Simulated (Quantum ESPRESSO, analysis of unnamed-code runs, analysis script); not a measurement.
Records of electronic-structure calculations.

### Zn_Al in AlN (P6_3mc): levels and formation energies (Quantum ESPRESSO)

The cell holds 72 atoms: 35 Al, 36 N and 1 Zn. Cell: a = 9.345 Å, b = 9.345 Å, c = 9.978 Å, α = 90.0°, β = 90.0°, γ = 120.0°. It derives from AlN (space group P6_3mc). Nearest the centre at fractional (0.444, 0.556, 0.500): Zn34 at 0.05 Å, N11 at 1.98 Å, N35 at 1.98 Å, N43 at 1.99 Å, N40 at 2.02 Å, Al9 at 3.07 Å, Al33 at 3.07 Å, Al41 at 3.08 Å.

* method: Quantum ESPRESSO plane-wave DFT, PBEsol, GBRV 1.5 PBEsol potentials; relaxation of all atoms of a defect supercell (and 2 further levels or steps)
* program: Quantum ESPRESSO 7.5 and analysis script
* settings of one run: k points one point (1/4, 1/4, 1/4), cutoff 544.228 eV, 157 bands, valence Al: 3.0, Zn: 20.0, N: 5.0 e, potential kinds Al: us, Zn: us, N: us, pp set GBRV 1.5 PBEsol, ecut scale 0.9, cell from relaxed with Quantum ESPRESSO at this level in an earlier run
* cost: 2 runs, 33 min in all on 2 MPI ranks of Arm Neoverse N1, shared host (the runs of this entry)
* notes: The program’s warnings: the system is metallic, specify occupations. Limits: one k-point off the zone centre stands for the whole zone; PBEsol makes the gap too small and tends to spread out bound carriers.
* gap of the host: 4.08 eV
* formation energy at charge 0, Fermi level at the valence top, the exchanged atoms from their elements: 4.65 eV
* formation energy at charge minus 1, Fermi level at the valence top, the exchanged atoms from their elements: 5.07 eV

With Quantum ESPRESSO, Zn_Al has (0/−1) at 0.42 eV from the valence top, in doubt (see the remarks), in a gap of 4.08 eV (charges −1 to 0 were run). The largest correction, 0.154 eV at charge −1, is 0.261 eV from the point charge and -0.107 eV from the shift.

[Hosts, paths, dates, database ids (printed as entryN), source tags and the programs' standing remarks are cut or masked in the printed files.]
